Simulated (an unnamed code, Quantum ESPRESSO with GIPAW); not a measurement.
# Shieldings and field gradients in K2CO3

The task is to compute NMR shifts of K2CO3 site by site and to simulate its spectra.

Calculated with Quantum ESPRESSO with GIPAW 8.0dev (patched build); DFT, PBE, plane-wave PAW (pslibrary 1.0.0 recipes), scalar-relativistic, GIPAW; a patched development version of the program.

### Step 1. Starting point

The structure is monoclinic, space group C2/c (No. 15). Conventional cell: a = 5.675 Å, b = 9.920 Å, c = 7.018 Å, α = 90.00°, β = 96.80°, γ = 90.00°. Nearest to K lie 6 O at 2.66 to 2.79 Å. K has 8 O at 2.86 to 3.31 Å and 3 C at 3.28 to 3.32 Å nearest. O has 1 C at 1.25 Å and 5 K at 2.68 to 3.31 Å nearest. O has 1 C at 1.30 Å and 4 K at 2.66 to 2.86 Å nearest. Nearest to C lie 3 O at 1.25 to 1.30 Å. Farther neighbours and most contacts between anions are not listed.

The cell is an entry of the Crystallography Open Database; it need not be the form that is stable at ambient conditions.

### Step 2. The SCF step

GIPAW is a response on top of the ground state, so the wavefunctions come first. Their errors pass straight into the induced current, hence the tight threshold. No empty states are asked for: the response is solved without them. The mesh has a spacing of 0.46 Å⁻¹ at most. The PAW files were made with ld1.x from the pslibrary 1.0.0 recipes, with GIPAW reconstruction switched on.

Input file scf.in:

```
&control
  calculation = 'scf'
  prefix = 'x'
  outdir = './tmp/'
  pseudo_dir = './'
/
&system
  ibrav = 0
  nat = 12
  ntyp = 3
  ecutwfc = 55
  ecutrho = 330
  nbnd = 40
/
&electrons
  conv_thr = 1.0d-10
  mixing_beta = 0.7
  electron_maxstep = 100
/
ATOMIC_SPECIES
  K 39.098 K.pbe-spn-kjpaw_psl.1.0.0-gipaw.UPF
  O 15.999 O.pbe-n-kjpaw_psl.1.0.0-gipaw.UPF
  C 12.011 C.pbe-n-kjpaw_psl.1.0.0-gipaw.UPF
CELL_PARAMETERS angstrom
  2.83750000 -4.96000000 0.00000000
  2.83750000 4.96000000 0.00000000
  -0.83095905 0.00000000 6.96863194
ATOMIC_POSITIONS crystal
  K 0.00000000 0.00000000 0.50000000
  K 0.00000000 0.00000000 0.00000000
  K 0.33200000 0.66800000 0.25000000
  K 0.66800000 0.33200000 0.75000000
  O 0.57300000 0.78300000 0.70700000
  O 0.21700000 0.42700000 0.79300000
  O 0.42700000 0.21700000 0.29300000
  O 0.78300000 0.57300000 0.20700000
  O 0.20200000 0.79800000 0.75000000
  O 0.79800000 0.20200000 0.25000000
  C 0.33300000 0.66700000 0.75000000
  C 0.66700000 0.33300000 0.25000000
K_POINTS automatic
  3 3 2 0 0 0
```

On the command line:

```bash
mpirun -np 4 pw.x -nk 4 -in scf.in > scf.out
```

The program printed:

```text
using ibrav=0 with symmetry is DISCOURAGED, use correct ibrav instead

     bravais-lattice index     =            0
     lattice parameter (alat)  =      10.7984  a.u.
     unit-cell volume          =    1323.7064 (a.u.)^3
     number of atoms/cell      =           12
     number of atomic types    =            3
     number of electrons       =        80.00
     number of Kohn-Sham states=           40
     kinetic-energy cutoff     =      55.0000  Ry
     charge density cutoff     =     330.0000  Ry
     scf convergence threshold =      1.0E-10
     mixing beta               =       0.7000
     number of iterations used =            8  plain     mixing
     Exchange-correlation= SLA-PW-PBX-PBC
                           (   1   4   3   4   0   0   0)
[...]
K                 9.00    39.09800     K ( 1.00)
     O                 6.00    15.99900     O ( 1.00)
     C                 4.00    12.01100     C ( 1.00)

      4 Sym. Ops., with inversion, found ( 2 have fractional translation)
[...]
number of k points=     8
[...]
Dense  grid:   133967 G-vectors     FFT dimensions: (  64,  64,  80)

     Smooth grid:    72973 G-vectors     FFT dimensions: (  54,  54,  64)

     Check: negative core charge=   -0.000005

     Initial potential from superposition of free atoms

     starting charge      79.9246, renormalised to      80.0000
     Starting wfcs are   64 randomized atomic wfcs

     Self-consistent Calculation

     iteration #  1     ecut=    55.00 Ry     beta= 0.70
     Davidson diagonalization with overlap
     ethr =  1.00E-02,  avg # of iterations =  2.0

     total energy              =    -738.10458640 Ry
     estimated scf accuracy    <       2.49772476 Ry

     iteration #  2     ecut=    55.00 Ry     beta= 0.70
     Davidson diagonalization with overlap
     ethr =  3.12E-03,  avg # of iterations =  6.0

     total energy              =    -739.31072907 Ry
     estimated scf accuracy    <       1.67883372 Ry

     iteration #  3     ecut=    55.00 Ry     beta= 0.70
     Davidson diagonalization with overlap
     ethr =  2.10E-03,  avg # of iterations =  2.0

     total energy              =    -739.26090692 Ry
     estimated scf accuracy    <       0.34121058 Ry

[...]
total energy              =    -739.58110671 Ry
[...]
iteration # 29     ecut=    55.00 Ry     beta= 0.70
     Davidson diagonalization with overlap
     ethr =  3.44E-13,  avg # of iterations =  2.8

     total energy              =    -739.58110671 Ry
     estimated scf accuracy    <          1.7E-10 Ry

     iteration # 30     ecut=    55.00 Ry     beta= 0.70
     Davidson diagonalization with overlap
     ethr =  2.16E-13,  avg # of iterations =  5.0

     End of self-consistent calculation
     [one-electron energies left out]

!    total energy              =    -739.58110671 Ry
     total all-electron energy =     -5873.145462 Ry
     estimated scf accuracy    <          7.1E-11 Ry

     The total energy is the sum of the following terms:
     one-electron contribution =    -189.67216596 Ry
     hartree contribution      =     133.71976437 Ry
     xc contribution           =     -99.86428340 Ry
     ewald contribution        =    -292.24245346 Ry
     one-center paw contrib.   =    -291.52196826 Ry

     convergence has been achieved in  30 iterations
[...]
JOB DONE.
```

Wall time 75 s (4 MPI ranks of Arm Neoverse V2, shared host); peak memory 1.1 GiB.

It converged in 30 cycles to an estimated accuracy of 7e-11 Ry, on 8 irreducible k-points.

### Step 3. Magnetic response

A uniform field breaks periodicity, so gipaw.x applies it as a wave of small q and takes the limit. It solves for the first-order states, builds the induced current and gets the field at each nucleus by Biot–Savart; the PAW spheres add what the smooth waves miss near the nuclei. pawproj makes the reconstruction use the PAW data sets' own projectors.

Input file nmr.in:

```
&inputgipaw
  job = 'nmr'
  prefix = 'x'
  tmp_dir = './tmp/'
  restart_mode = 'from_scratch'
  verbosity = 'low'
  q_gipaw = 0.01
  spline_ps = .true.
  conv_threshold = 1.0d-14
  use_nmr_macroscopic_shape = .true.
  pawproj(1) = .true.
  pawproj(2) = .true.
  pawproj(3) = .true.
/
```

On the command line:

```bash
mpirun -np 4 gipaw.x -nk 4 -in nmr.in > nmr.out
```

The program printed:

```text
[banner, memory and clock lines left out]
[a note of our patched build left out]

     Parallelizing q-star over 1 images

     IMPORTANT: XC functional enforced from input :
     Exchange-correlation= PBE
                           (   1   4   3   4   0   0   0)
     Any further DFT definition will be discarded
     Please, verify this is what you really want

     Check: negative core charge=   -0.000005
[...]
projs nearly linearly dependent: l=0  n1,n2= 1, 2  s=  0.99585241
[...]
alpha_pv=     57.9857 eV

     spline_ps is .false., expect some extrapolation errors

     q-space interpolation up to    66.00 Rydberg

     GIPAW job: nmr
     NMR macroscopic correction: yes
             0.6667          0.0000          0.0000
             0.0000          0.6667          0.0000
             0.0000          0.0000          0.6667
[...]
Computing the magnetic susceptibility     isolve=0    ethr=  0.1000E-13
     Starting from scratch
     k-point #    1 of     2      pool #  1    cpu time:       2.0
[...]
End of magnetic susceptibility calculation

     f-sum rule (1st term):
           -79.7120          0.0000         -0.0045
             0.0000        -79.7119         -0.0000
            -0.0048         -0.0000        -79.7283

     f-sum rule (2nd term):
            -1.3837         -0.0000          0.0050
            -0.0000         -1.3848          0.0000
             0.0050          0.0000         -1.3610

     f-sum rule (should be   -81.0833):
           -81.0957          0.0000          0.0004
             0.0000        -81.0967         -0.0000
             0.0002         -0.0000        -81.0893

[... susceptibilities left out ...]
     Contributions to the NMR chemical shifts: -------------------------------

     Macroscopic shape contribution in ppm:                    7.92
             7.8701          0.0000         -0.0461
             0.0000          7.9113         -0.0000
            -0.0338          0.0000          7.9862

     Core contribution in ppm:

     Atom  1  K   pos: ( -0.072709  0.000000  0.609756)  core sigma:        1193.41
     Atom  2  K   pos: (  0.000000  0.000000  0.000000)  core sigma:        1193.41
     Atom  3  K   pos: (  0.460208  0.291648  0.304878)  core sigma:        1193.41
     Atom  4  K   pos: (  0.387499 -0.291648  0.914634)  core sigma:        1193.41
     Atom  5  O   pos: (  0.570529  0.182280  0.862195)  core sigma:         271.07
     Atom  6  O   pos: (  0.204470  0.182280  0.967073)  core sigma:         271.07
     Atom  7  O   pos: (  0.277179 -0.182280  0.357317)  core sigma:         271.07
     Atom  8  O   pos: (  0.643238 -0.182280  0.252439)  core sigma:         271.07
     Atom  9  O   pos: (  0.387499  0.517328  0.914634)  core sigma:         271.07
     Atom 10  O   pos: (  0.460208 -0.517328  0.304878)  core sigma:         271.07
     Atom 11  C   pos: (  0.387499  0.289912  0.914634)  core sigma:         200.51
     Atom 12  C   pos: (  0.460208 -0.289912  0.304878)  core sigma:         200.51

     Bare contribution in ppm:

     Atom  1  K   pos: ( -0.072709  0.000000  0.609756)  bare sigma:         119.47
[...]
Atom  2  K   pos: (  0.000000  0.000000  0.000000)  bare sigma:         119.47
[...]
Atom  3  K   pos: (  0.460208  0.291648  0.304878)  bare sigma:         122.06
[...]
Atom  4  K   pos: (  0.387499 -0.291648  0.914634)  bare sigma:         122.06
[...]
Atom  5  O   pos: (  0.570529  0.182280  0.862195)  bare sigma:          18.82
[...]
Atom  6  O   pos: (  0.204470  0.182280  0.967073)  bare sigma:          18.82
[...]
Atom  7  O   pos: (  0.277179 -0.182280  0.357317)  bare sigma:          18.82
[...]
Atom  8  O   pos: (  0.643238 -0.182280  0.252439)  bare sigma:          18.82
[...]
Atom  9  O   pos: (  0.387499  0.517328  0.914634)  bare sigma:          15.46
[...]
Atom 10  O   pos: (  0.460208 -0.517328  0.304878)  bare sigma:          15.46
[...]
Atom 11  C   pos: (  0.387499  0.289912  0.914634)  bare sigma:         -80.46
[...]
Atom 12  C   pos: (  0.460208 -0.289912  0.304878)  bare sigma:         -80.46
[...]
Diamagnetic contribution in ppm:

     Atom  1  K   pos: ( -0.072709  0.000000  0.609756)  dia sigma:          -4.07
[...]
Atom  2  K   pos: (  0.000000  0.000000  0.000000)  dia sigma:          -4.07
[...]
Atom  3  K   pos: (  0.460208  0.291648  0.304878)  dia sigma:          -4.08
[...]
Atom  4  K   pos: (  0.387499 -0.291648  0.914634)  dia sigma:          -4.08
[...]
Atom  5  O   pos: (  0.570529  0.182280  0.862195)  dia sigma:          17.79
[...]
Atom  6  O   pos: (  0.204470  0.182280  0.967073)  dia sigma:          17.79
[...]
Atom  7  O   pos: (  0.277179 -0.182280  0.357317)  dia sigma:          17.79
[...]
Atom  8  O   pos: (  0.643238 -0.182280  0.252439)  dia sigma:          17.79
[...]
Atom  3  K   pos: (  0.460208  0.291648  0.304878)  para sigma:        -215.68
[...]
Atom  4  K   pos: (  0.387499 -0.291648  0.914634)  para sigma:        -215.68
[...]
Atom  5  O   pos: (  0.570529  0.182280  0.862195)  para sigma:         -15.71
[...]
Atom  6  O   pos: (  0.204470  0.182280  0.967073)  para sigma:         -15.71
[...]
Atom  7  O   pos: (  0.277179 -0.182280  0.357317)  para sigma:         -15.71
[...]
Atom  8  O   pos: (  0.643238 -0.182280  0.252439)  para sigma:         -15.71
[...]
Atom  9  O   pos: (  0.387499  0.517328  0.914634)  para sigma:         -21.58
[...]
Atom 10  O   pos: (  0.460208 -0.517328  0.304878)  para sigma:         -21.58
[...]
Atom 11  C   pos: (  0.387499  0.289912  0.914634)  para sigma:         -99.44
[...]
Atom 12  C   pos: (  0.460208 -0.289912  0.304878)  para sigma:         -99.44
[...]
Paramagnetic US occ-occ contribution in ppm:

     Atom  1  K   pos: ( -0.072709  0.000000  0.609756)  para_oo sigma:          -0.87
[...]
Atom  2  K   pos: (  0.000000  0.000000  0.000000)  para_oo sigma:          -0.87
[...]
Atom  3  K   pos: (  0.460208  0.291648  0.304878)  para_oo sigma:          -0.14
[...]
Atom  4  K   pos: (  0.387499 -0.291648  0.914634)  para_oo sigma:          -0.14
[...]
Atom  5  O   pos: (  0.570529  0.182280  0.862195)  para_oo sigma:          -1.78
[...]
Atom  6  O   pos: (  0.204470  0.182280  0.967073)  para_oo sigma:          -1.78
[...]
Atom  7  O   pos: (  0.277179 -0.182280  0.357317)  para_oo sigma:          -1.78
[...]
Atom  8  O   pos: (  0.643238 -0.182280  0.252439)  para_oo sigma:          -1.78
[...]
Atom  9  O   pos: (  0.387499  0.517328  0.914634)  para_oo sigma:          -1.51
[...]
Atom 10  O   pos: (  0.460208 -0.517328  0.304878)  para_oo sigma:          -1.51
[...]
Atom 11  C   pos: (  0.387499  0.289912  0.914634)  para_oo sigma:          -0.57
[...]
Atom 12  C   pos: (  0.460208 -0.289912  0.304878)  para_oo sigma:          -0.57
[...]
Paramagnetic US L_R Q_R contribution in ppm:

     Atom  1  K   pos: ( -0.072709  0.000000  0.609756)  para_lq sigma:         108.42
[...]
Atom  2  K   pos: (  0.000000  0.000000  0.000000)  para_lq sigma:         108.42
[...]
Atom  3  K   pos: (  0.460208  0.291648  0.304878)  para_lq sigma:         109.57
[...]
Atom  4  K   pos: (  0.387499 -0.291648  0.914634)  para_lq sigma:         109.57
[...]
Atom  5  O   pos: (  0.570529  0.182280  0.862195)  para_lq sigma:        -213.31
[...]
Atom  6  O   pos: (  0.204470  0.182280  0.967073)  para_lq sigma:        -213.31
[...]
Atom  7  O   pos: (  0.277179 -0.182280  0.357317)  para_lq sigma:        -213.31
[...]
Atom  8  O   pos: (  0.643238 -0.182280  0.252439)  para_lq sigma:        -213.31
[...]
Atom  9  O   pos: (  0.387499  0.517328  0.914634)  para_lq sigma:        -215.49
[...]
Atom 10  O   pos: (  0.460208 -0.517328  0.304878)  para_lq sigma:        -215.49
[...]
Atom 11  C   pos: (  0.387499  0.289912  0.914634)  para_lq sigma:         -24.35
[...]
Atom 12  C   pos: (  0.460208 -0.289912  0.304878)  para_lq sigma:         -24.35
[...]
Total NMR chemical shifts in ppm: ---------------------------------------
     (adopting the Simpson convention for anisotropy and asymmetry)-----------

     Atom  1  K   pos: ( -0.072709  0.000000  0.609756)  Total sigma:        1183.23
          1173.5916         -1.4307         -5.7186
            -1.8545       1185.7633         -9.8238
            -4.6810         -7.3061       1190.3286

     K       1    anisotropy:     21.17    eta:    0.7576
[...]
Atom  2  K   pos: (  0.000000  0.000000  0.000000)  Total sigma:        1183.23
[... its tensor is left out ...]
     Atom  3  K   pos: (  0.460208  0.291648  0.304878)  Total sigma:        1213.06
          1226.3900          0.0000          4.3666
             0.0000       1212.6052          0.0000
             8.9137          0.0000       1200.1820

     K       3    anisotropy:     22.38    eta:    0.9391
[...]
Atom  4  K   pos: (  0.387499 -0.291648  0.914634)  Total sigma:        1213.06
[... its tensor is left out ...]
     Atom  5  O   pos: (  0.570529  0.182280  0.862195)  Total sigma:          84.80
            60.6943        -43.7471         36.5013
           -36.6299         11.8719          7.6119
            28.0334         13.5147        181.8475

     O       5    anisotropy:    157.65    eta:    0.8807
[...]
Atom  6  O   pos: (  0.204470  0.182280  0.967073)  Total sigma:          84.80
[... its tensor is left out ...]
     Atom  7  O   pos: (  0.277179 -0.182280  0.357317)  Total sigma:          84.80
[... its tensor is left out ...]
     Atom  8  O   pos: (  0.643238 -0.182280  0.252439)  Total sigma:          84.80
[... its tensor is left out ...]
     Atom  9  O   pos: (  0.387499  0.517328  0.914634)  Total sigma:          73.45
           -15.1541         -0.0000         43.3911
             0.0000         86.6886          0.0000
            40.6366          0.0000        148.8238

     O       9    anisotropy:   -148.12    eta:    0.7319
[...]
Atom 10  O   pos: (  0.460208 -0.517328  0.304878)  Total sigma:          73.45
[... its tensor is left out ...]
     Atom 11  C   pos: (  0.387499  0.289912  0.914634)  Total sigma:           8.05
            -2.8670          0.0000         15.5519
             0.0000        -19.9557          0.0000
            15.2932         -0.0000         46.9624

     C      11    anisotropy:     64.95    eta:    0.2933
[...]
Atom 12  C   pos: (  0.460208 -0.289912  0.304878)  Total sigma:           8.05
[... its tensor is left out ...]
```

Wall time 11 min (4 MPI ranks); peak memory 1.6 GiB.

The f-sum rule is met to 0.013 of 81.1 (0.02 %). Converged shieldings require that this miss be small, but a small miss does not prove them.

From the symmetric part of each tensor, with principal values σ11 ≤ σ22 ≤ σ33: σ_iso is their mean, the span is σ33 − σ11 and the skew 3(σ_iso − σ22)/span. (gipaw.x prints an anisotropy in another convention.)

```
site  atom no.  atoms in cell  σ_iso (ppm)  span (ppm)   skew
K(1)         1              2       1175.3        26.4   0.20
K(2)         3              2       1205.1        29.5   0.04
O(1)         5              4         76.9       203.9   0.09
O(2)         9              2         65.5       184.2  -0.22
   C        11              2          0.1        71.3   0.64
```

The printed totals hold a macroscopic shape term of 7.9 ppm, which is taken off the shieldings here and below (some reference lines add a sphere's term back, as they say). It is the term of a spherical sample, from the valence susceptibility, a rough estimate, since the susceptibility converges slowly and lacks part of the PAW terms. Differences within the crystal don't depend on it, but shieldings of different compounds can't be compared to better than a few ppm without it.

In this run the largest span is that of O(1) (site symmetry 1), with principal values -21.9, 70.6 and 181.9 ppm. On O(1) the middle shielded direction lies 3° off its short bond to C. On O(2) the middle shielded direction lies along its short bond to C.

[end of part 1 of 2]

[Banner, clock, file and message-heading lines were taken out of the pw.x and gipaw.x logs.]

[Logs are printed without paths, hosts, clocks, repeated set-up lines and the standing remarks that a program may print on its own settings, such as how far it seeks lower states.]

[Hosts, paths, dates, database ids (printed as entryN), source tags and the programs' standing remarks are cut or masked in the printed files.]

[Where no reference line passes its bar on scatter, no shift is given, so a measured shift of this compound may stand uncompared.]
